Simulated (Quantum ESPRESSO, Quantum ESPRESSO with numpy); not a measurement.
## MgO (Periclase): gap against imposed strain, fitted and tested on a withheld row

The database entry behind the starting cell differs from later determinations by our own check (about 0.1 % long), so it need not match the best structure at ambient conditions.

System: MgO (Periclase), 1 Mg and 1 O in the cell. From the study “MgO (Periclase) under biaxial strain, [111] free”.

Method: DFT PBE, scalar-relativistic, plane waves, PseudoDojo norm-conserving pseudopotentials, table sr-pbe-0.4.1-standard (Quantum ESPRESSO 7.5). Settings shared by all rows: cutoff 84 Ry, 8×8×8 k-mesh. Under compression the gap changes by +122 meV for each per cent of compression (line through 5 points, worst residual 1 meV). Under tension the gap changes by -218 meV for each per cent of tension (line through 5 points, worst residual 1 meV). The strain splits the valence top: the next level lies 102 meV below it at -1 % and 93 meV below it at +1 %. Without spin–orbit coupling, spacings that are not well above its splitting, and the hole masses, are not those of the real crystal. Semilocal functionals usually give gaps that are too small, and light masses that are too light along with them.

In-plane strain imposed, axis [111] free.

The table, with one value held back:

```
imposed strain  gap (eV)
         -0.02    4.7380
        -0.015    4.6786
         -0.01    4.6178
        -0.005    4.5569
             0    4.4939
         0.005    4.3842
          0.01    4.2742
         0.015         ?
          0.02    4.0576
```

**Question.** What gap should the row at imposed strain = 0.015 hold? Fit a suitable law to the other rows.

**Law.** Strain of this kind splits degenerate edges, and another branch bounds the gap on each side of zero, so two straight lines meet in a kink at x = 0, where x is the imposed strain. In symbols, E_g = c0 + c1 min(x, 0) + c2 max(x, 0), with gap in eV.

**Fit.** Least squares on 8 rows gives c0 = 4.49433, c1 = -12.2468 and c2 = -21.879.

| imposed strain | computed | fit | computed − fit |
| --- | --- | --- | --- |
| -0.02 | 4.7380 | 4.73927 | -0.00127 |
| -0.015 | 4.6786 | 4.67803 | 0.00057 |
| -0.01 | 4.6178 | 4.61680 | 0.00100 |
| -0.005 | 4.5569 | 4.55556 | 0.00134 |
| 0 | 4.4939 | 4.49433 | -0.00043 |
| 0.005 | 4.3842 | 4.38493 | -0.00073 |
| 0.01 | 4.2742 | 4.27554 | -0.00134 |
| 0.02 | 4.0576 | 4.05675 | 0.00085 |

The gap moves by 122 meV for each per cent of compression and by -219 meV for each per cent of tension.

**Prediction.** At imposed strain = 0.015 the law predicts 4.16614 eV. The computed value is 4.1654 eV, 0.00074 below the prediction (under 0.1 % of it). The row lies between fitted rows, so this is an interpolation. The miss is smaller than the rms residual of the fit, 0.00100.

Wall times in the study that this comes from, which may hold more runs than are used here (Quantum ESPRESSO's pw.x, PBE, MgO, 2 atoms, cutoff 84 Ry), all on 4 MPI ranks of Intel Xeon Platinum 8488C (Sapphire Rapids), shared host:

| run | k-mesh | dense mesh | runs | wall time |
| --- | --- | --- | --- | --- |
| SCF | 8×8×8 | – | 21 | 2.8 to 5 s each |
| cell relaxation | 8×8×8 | – | 1 | 9.3 s |
| states at fixed density | 10×10×10 | 10×10×10 | 1 | 5.5 s |
| bands at fixed density | – | – | 18 | 3.2 to 5.3 s each |
| states at fixed density | 12×12×12 | 12×12×12 | 8 | 7.5 to 7.8 s each |

Each time is that of one step. Some steps read the files of earlier runs, which need not all be listed here.

[Launcher and loader lines and one remark on files are left out of these logs.]

[Logs are printed without paths, hosts, clocks, repeated set-up lines and the standing remarks that a program may print on its own settings, such as how far it seeks lower states.]

[Hosts, paths, dates, database ids (printed as entryN), source tags and the programs' standing remarks are cut or masked in the printed files.]
